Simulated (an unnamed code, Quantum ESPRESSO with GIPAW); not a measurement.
# Solid-state NMR of BaAlF5 by GIPAW, part 2 of 2

The task is to compute NMR shifts of BaAlF5 site by site and to simulate its spectra.

Quantum ESPRESSO with GIPAW; PBEsol.

So far. Step 3 (Magnetic response): In this run the largest span is that of F(5) (site symmetry 1), with principal values 203.1, 229.4 and 304.1 ppm.

## (4) Electric field gradients

Level of this step: DFT, PBEsol, plane-wave PAW, default files, scalar-relativistic, field gradients (unnamed code).

27Al and 137Ba have a quadrupole moment, which couples to the field gradient and broadens the lines. The gradient is a property of the ground-state density and needs no response; it is taken from a second code that counts the whole PAW charge. C_Q = eQV_zz/h, with Q = 0.1466 barn for 27Al, 0.236 barn for 137Ba.

This step: DFT, PBEsol, plane-wave PAW, default files (PAW set soft_2), scalar-relativistic, field gradients (unnamed code), on the same atoms.

The input, input.yaml:

```yaml
crystal:
  lattice:
    - [4.9329, 0.0, 0.0]
    - [0.0, 5.6054, 0.0]
    - [0.0, 0.0, 13.7168]
  atoms:
    - { symbol: Ba, position: [0.2709015457, 0.1586902998, 0.6562311318] }
    - { symbol: Ba, position: [0.7709015457, 0.3413097002, 0.3437688682] }
    - { symbol: Ba, position: [0.2290984543, 0.8413097002, 0.1562311318] }
    - { symbol: Ba, position: [0.7290984543, 0.6586902998, 0.8437688682] }
    - { symbol: Al, position: [0.6883279409, 0.6515910338, 0.585799077] }
    - { symbol: Al, position: [0.1883279409, 0.8484089662, 0.414200923] }
    - { symbol: Al, position: [0.8116720591, 0.3484089662, 0.085799077] }
    - { symbol: Al, position: [0.3116720591, 0.1515910338, 0.914200923] }
    - { symbol: F, position: [0.471711902, 0.8401136618, 0.5033198737] }
    - { symbol: F, position: [0.971711902, 0.6598863382, 0.4966801263] }
    - { symbol: F, position: [0.028288098, 0.1598863382, 0.0033198737] }
    - { symbol: F, position: [0.528288098, 0.3401136618, 0.9966801263] }
    - { symbol: F, position: [0.4112615024, 0.6466885176, 0.6726825197] }
    - { symbol: F, position: [0.9112615024, 0.8533114824, 0.3273174803] }
    - { symbol: F, position: [0.0887384976, 0.3533114824, 0.1726825197] }
    - { symbol: F, position: [0.5887384976, 0.1466885176, 0.8273174803] }
    - { symbol: F, position: [0.8023277109, 0.91665351, 0.6454051447] }
    - { symbol: F, position: [0.3023277109, 0.58334649, 0.3545948553] }
    - { symbol: F, position: [0.6976722891, 0.08334649, 0.1454051447] }
    - { symbol: F, position: [0.1976722891, 0.41665351, 0.8545948553] }
    - { symbol: F, position: [0.3738465648, 0.0352643464, 0.330936753] }
    - { symbol: F, position: [0.8738465648, 0.4647356536, 0.669063247] }
    - { symbol: F, position: [0.1261534352, 0.9647356536, 0.830936753] }
    - { symbol: F, position: [0.6261534352, 0.5352643464, 0.169063247] }
    - { symbol: F, position: [0.0643300817, 0.1056715502, 0.4759174927] }
    - { symbol: F, position: [0.5643300817, 0.3943284498, 0.5240825073] }
    - { symbol: F, position: [0.4356699183, 0.8943284498, 0.9759174927] }
    - { symbol: F, position: [0.9356699183, 0.6056715502, 0.0240825073] }
kpoints:
  mp_grid: { grid: [4, 3, 2] }
scf:
  occupations: { method: fixed }
hamiltonian:
  xc: pbesol
output:
  forces: false
  stress: false
  efg: { quadrupole_moments_barn: { Ba: 0.236, Al: 0.1466 } }
  write_density: true
  write_potential: true
  elf: true
  volumetric_format: npy
```

Launch:

```bash
> dft run input.yaml --threads 8 --pin off --max-ram 16384MiB --backend cpu --events-out ev --progress --plain --runs-dir out
```

The program printed:

```text
[... set-up, SCF cycles and energies left out ...]
--- PAW observables at the nuclei: V_zz in 10²¹ V/m², potentials from the cell's mean, atoms counted from 1 ---
  atom   1  Ba V_zz =    +4.091302   η = 0.8795   by run symmetry: allowed   C_q = +23.3468 MHz
  atom   2  Ba V_zz =    +4.091302   η = 0.8795   by run symmetry: allowed   C_q = +23.3468 MHz
  atom   3  Ba V_zz =    +4.091302   η = 0.8795   by run symmetry: allowed   C_q = +23.3468 MHz
  atom   4  Ba V_zz =    +4.091302   η = 0.8795   by run symmetry: allowed   C_q = +23.3468 MHz
  atom   5  Al V_zz =    -1.502547   η = 0.1390   by run symmetry: allowed   C_q = -5.3262 MHz
  atom   6  Al V_zz =    -1.502547   η = 0.1390   by run symmetry: allowed   C_q = -5.3262 MHz
  atom   7  Al V_zz =    -1.502547   η = 0.1390   by run symmetry: allowed   C_q = -5.3262 MHz
  atom   8  Al V_zz =    -1.502547   η = 0.1390   by run symmetry: allowed   C_q = -5.3262 MHz
  atom   9  F  V_zz =   +10.125331   η = 0.1498   by run symmetry: allowed
  atom  10  F  V_zz =   +10.125331   η = 0.1498   by run symmetry: allowed
  atom  11  F  V_zz =   +10.125331   η = 0.1498   by run symmetry: allowed
  atom  12  F  V_zz =   +10.125331   η = 0.1498   by run symmetry: allowed
  atom  13  F  V_zz =    +4.491888   η = 0.4554   by run symmetry: allowed
  atom  14  F  V_zz =    +4.491888   η = 0.4554   by run symmetry: allowed
  atom  15  F  V_zz =    +4.491888   η = 0.4554   by run symmetry: allowed
  atom  16  F  V_zz =    +4.491888   η = 0.4554   by run symmetry: allowed
  atom  17  F  V_zz =    +6.029356   η = 0.2776   by run symmetry: allowed
  atom  18  F  V_zz =    +6.029356   η = 0.2776   by run symmetry: allowed
  atom  19  F  V_zz =    +6.029356   η = 0.2776   by run symmetry: allowed
  atom  20  F  V_zz =    +6.029356   η = 0.2776   by run symmetry: allowed
  atom  21  F  V_zz =    +6.046261   η = 0.4306   by run symmetry: allowed
  atom  22  F  V_zz =    +6.046261   η = 0.4306   by run symmetry: allowed
  atom  23  F  V_zz =    +6.046261   η = 0.4306   by run symmetry: allowed
  atom  24  F  V_zz =    +6.046261   η = 0.4306   by run symmetry: allowed
  atom  25  F  V_zz =    +5.865313   η = 0.7683   by run symmetry: allowed
  atom  26  F  V_zz =    +5.865313   η = 0.7683   by run symmetry: allowed
  atom  27  F  V_zz =    +5.865313   η = 0.7683   by run symmetry: allowed
  atom  28  F  V_zz =    +5.865313   η = 0.7683   by run symmetry: allowed
--- Band table (eV; the first three rows and the last of 12) ---
  k-point 0: bands = ["-19.9364", "-19.8800", "-19.8090", "-19.7572", "-18.1786", "-18.1453", "-17.6198", "-17.6183", "-17.1833", "-17.1298", "-17.0425", "-16.9745", "-16.7541", "-16.7357", "-16.7172", "-16.7123", "-16.5633", "-16.5552", "-16.5500", "-16.5209", "-16.4782", "-16.4616", "-16.4467", "-16.4215", "-5.2665", "-5.1747", "-5.1717", "-5.1456", "-5.0884", "-5.0665", "-5.0617", "-5.0440", "-4.9695", "-4.9645",  [...]
  k-point 1: bands = ["-19.9139", "-19.9139", "-19.7774", "-19.7774", "-18.1622", "-18.1622", "-17.6190", "-17.6190", "-17.1639", "-17.1639", "-17.0000", "-17.0000", "-16.7458", "-16.7458", "-16.7153", "-16.7153", "-16.5628", "-16.5628", "-16.5314", "-16.5314", "-16.4726", "-16.4726", "-16.4314", "-16.4314", "-5.2282", "-5.2282", "-5.1509", "-5.1509", "-5.0691", "-5.0691", "-5.0549", "-5.0549", "-4.9865", "-4.9865",  [...]
  k-point 2: bands = ["-19.8842", "-19.8388", "-19.8181", "-19.7773", "-18.1971", "-18.1768", "-17.6172", "-17.6162", "-17.2158", "-17.1887", "-17.0626", "-17.0342", "-16.7503", "-16.7416", "-16.6712", "-16.6673", "-16.5751", "-16.5618", "-16.5485", "-16.5360", "-16.4541", "-16.4482", "-16.4347", "-16.4235", "-5.2060", "-5.1584", "-5.1553", "-5.1261", "-5.0627", "-5.0507", "-4.9903", "-4.9803", "-4.9436", "-4.9377",  [...]
  k-point 11: bands = ["-19.7992", "-19.7992", "-19.7991", "-19.7991", "-17.9318", "-17.9318", "-17.9264", "-17.9264", "-17.0784", "-17.0784", "-17.0672", "-17.0672", "-16.7647", "-16.7647", "-16.7557", "-16.7557", "-16.5955", "-16.5955", "-16.5839", "-16.5839", "-16.4533", "-16.4533", "-16.4406", "-16.4406", "-5.1483", "-5.1483", "-5.1266", "-5.1266", "-5.0242", "-5.0242", "-5.0104", "-5.0104", "-4.9221", "-4.9221", [...]

[the lines on potentials at the nuclei are left out]
```

Wall time 11 s (8 threads of Arm Neoverse V2, shared host); peak memory 2 GiB.

The same from gipaw.x, job efg, which warns that it leaves out the neighbours' augmentation charge. V_zz in 10²¹ V/m²:

```tsv
site	unnamed code	gipaw.x	η_Q, first	η_Q, second
Ba	4.091	4.230	0.88	0.85
Al	-1.503	-1.638	0.14	0.21
F(1)	10.125	10.488	0.15	0.11
F(2)	4.492	5.031	0.46	0.32
F(3)	6.029	6.281	0.28	0.22
F(4)	6.046	6.330	0.43	0.31
F(5)	5.865	6.303	0.77	0.53
```

Among gradients over 0.05 the ratio is farthest from one on F(2), by 12 %; the first column is used below.

Among nuclei of half-integer spin the second-order effect is largest for 137Ba on Ba (spin 3/2, C_Q 23.35 MHz): at 9.4 T it moves the centre of gravity of the MAS line by -8549 ppm from δ_iso, and by a quarter of that at twice the field, by δ_Q = −(3/40)(C_Q/ν0)²(1 + η²/3)[I(I+1) − 3/4]/[I²(2I−1)²] × 10⁶ ppm with ν0 = 44.8 MHz. A line so broad is out of reach of MAS and is recorded static.

## (5) From shieldings to shifts

A shielding is counted from the bare nucleus and a shift from a reference compound, with the opposite sign. A fitted line does better than one reference, as its slope takes up part of the functional's error.

Reference lines, from the same functional and files: 19F: δ = (90.6 − σ) / 1.258, zero at CFCl3, fitted to 14 measured values, from BaF2, BaLiF3, CdF2, InF3, K3YF6, KF, LiF, MgF2 and NaF and others, with a scatter of 7.1 ppm r.m.s. (CaF2, LaF3 and ScF3 fall off this line, as semilocal functionals put their cations' empty d or f shells too low, and are left out), on σ without the shape term. Kinds of site that fitted badly were split off after the misses were seen, so the scatter is that of the points kept.

Covalently bonded atoms count as neighbours within 1.18 times the sum of their radii. Otherwise a cation's neighbours lie within 1.2 times its shortest bond (1.3 for large cations, each anion's radius taken off where they differ), and an anion's are the cations that count it.

```tsv
site	atom no.	atoms in cell	surroundings	bonds (Å)	δ_iso (ppm)	C_Q (MHz)	η_Q
Ba	1	4	BaF11	2.61 to 3.10	-	23.3	0.88
Al	5	4	AlF6	1.78 to 1.88	-	-5.33	0.14
F(1)	9	4	bound to Al2Ba	1.86 to 2.93	-162.2	-	-
F(2)	13	4	bound to AlBa3	1.81 to 2.96	-129.0	-	-
F(3)	17	4	bound to AlBa3	1.79 to 3.10	-140.1	-	-
F(4)	21	4	bound to AlBa2	1.80 to 2.73	-118.5	-	-
F(5)	25	4	bound to AlBa2	1.78 to 2.69	-123.2	-	-
```

By surroundings the F shifts are 3-coordinate: -162.2 to -118.5; 4-coordinate: -140.1 to -129.0 ppm.

Simulated spectrum: 19F MAS at 40 kHz, 20 T (801.6 MHz), lines broadened by 2 ppm; rigid lattice, with dipolar and J couplings left out. Lines over 1.5 % of the strongest (ppm: area): -68.6: 0.06, -73.3: 0.06, -90.2: 0.05, -112.3: 0.02, -118.5: 0.90, -123.2: 0.90, -129.0: 1.00, -140.1: 0.93, -162.2: 0.99, -168.4: 0.05, -173.1: 0.05, -190.0: 0.04, -212.1: 0.02. Spinning sidebands lie 49.9 ppm apart.

At this broadening the 5 isotropic lines are resolved; in a real sample the residual dipolar coupling among these abundant spins may hide that.

Simulated spectrum: 27Al fast MAS, 23.5 T (260.9 MHz), central transition to second order, lines broadened by 1 ppm; the axis counts ppm from the isotropic position of Al, as −Δσ; rigid lattice, with dipolar and J couplings and satellite transitions left out.

offset (ppm), intensity and a bar:
```
     3.56       0.00 
     3.13       0.00 
     2.69       0.01 
     2.25       0.01 
     1.85       0.01 
     1.42       0.01 
     0.98       0.02 #
     0.58       0.03 #
     0.14       0.07 ##
    -0.30       0.24 #######
    -0.70       0.62 ###################
    -1.13       0.97 #############################
    -1.30       1.00 ##############################
    -1.57       0.95 #############################
    -2.01       0.81 ########################
    -2.41       0.75 ######################
    -2.85       0.76 #######################
    -3.28       0.84 #########################
    -3.52       0.86 ##########################
    -3.68       0.84 #########################
    -4.12       0.58 #################
    -4.56       0.28 ########
    -4.96       0.16 #####
    -5.39       0.12 ####
    -5.83       0.10 ###
    -6.27       0.06 ##
    -6.67       0.03 #
    -7.11       0.01 
    -7.54       0.01 
    -7.94       0.00 
    -8.38       0.00 
    -8.82       0.00 
    -9.22       0.00 
    -9.65       0.00 
   -10.09       0.00 
   -10.49       0.00
```

Most prominent maxima (ppm: height): -1.30: 1.00, -3.52: 0.86.

## (6) Results

```yaml
19f_shift: -118.5, -123.2, -129.0, -140.1, -162.2 ppm
27al_shielding_without_shape_term: 540.6 ppm
27al_size_of_c_q: 5.33 MHz
137ba_shielding_without_shape_term: 5361 ppm
137ba_size_of_c_q: 23.35 MHz
```

**Reading.** 19F has 5 sites, in the ratio 1:1:1:1:1: F(4) (bound to AlBa2) at a shift of -118.5, F(5) (bound to AlBa2) at a shift of -123.2, F(2) (bound to AlBa3) at a shift of -129.0, F(3) (bound to AlBa3) at a shift of -140.1 and F(1) (bound to Al2Ba) at a shift of -162.2 ppm. The closest two lie 4.8 ppm apart, less than the scatter of the reference line; errors within one crystal cancel in part, but their order is not certain. No sound run at another cutoff or mesh is at hand, so convergence rests on the f-sum rule and on experience with these files. Spin-orbit coupling is missing, which matters for Ba; it can also move field gradients at such atoms, by some per cent and up to a factor of two. The scalar-relativistic files are used with non-relativistic response operators, which weighs most on the heavy atoms' own shieldings. This build of gipaw.x prints that it is not audited and that its numbers are no references by themselves. It also reports spline_ps as false although the input sets it; why was not traced. Without spin-orbit coupling, gradients at and beside the heavy atoms are unsure.

[Banner, clock, file and message-heading lines were taken out of the pw.x and gipaw.x logs.]

[Logs are printed without paths, hosts, clocks, repeated set-up lines and the standing remarks that a program may print on its own settings, such as how far it seeks lower states.]

[Hosts, paths, dates, database ids (printed as entryN), source tags and the programs' standing remarks are cut or masked in the printed files.]

[Where no reference line passes its bar on scatter, no shift is given, so a measured shift of this compound may stand uncompared.]

[This study's Quantum ESPRESSO runs used a patched development version (8.0dev).]
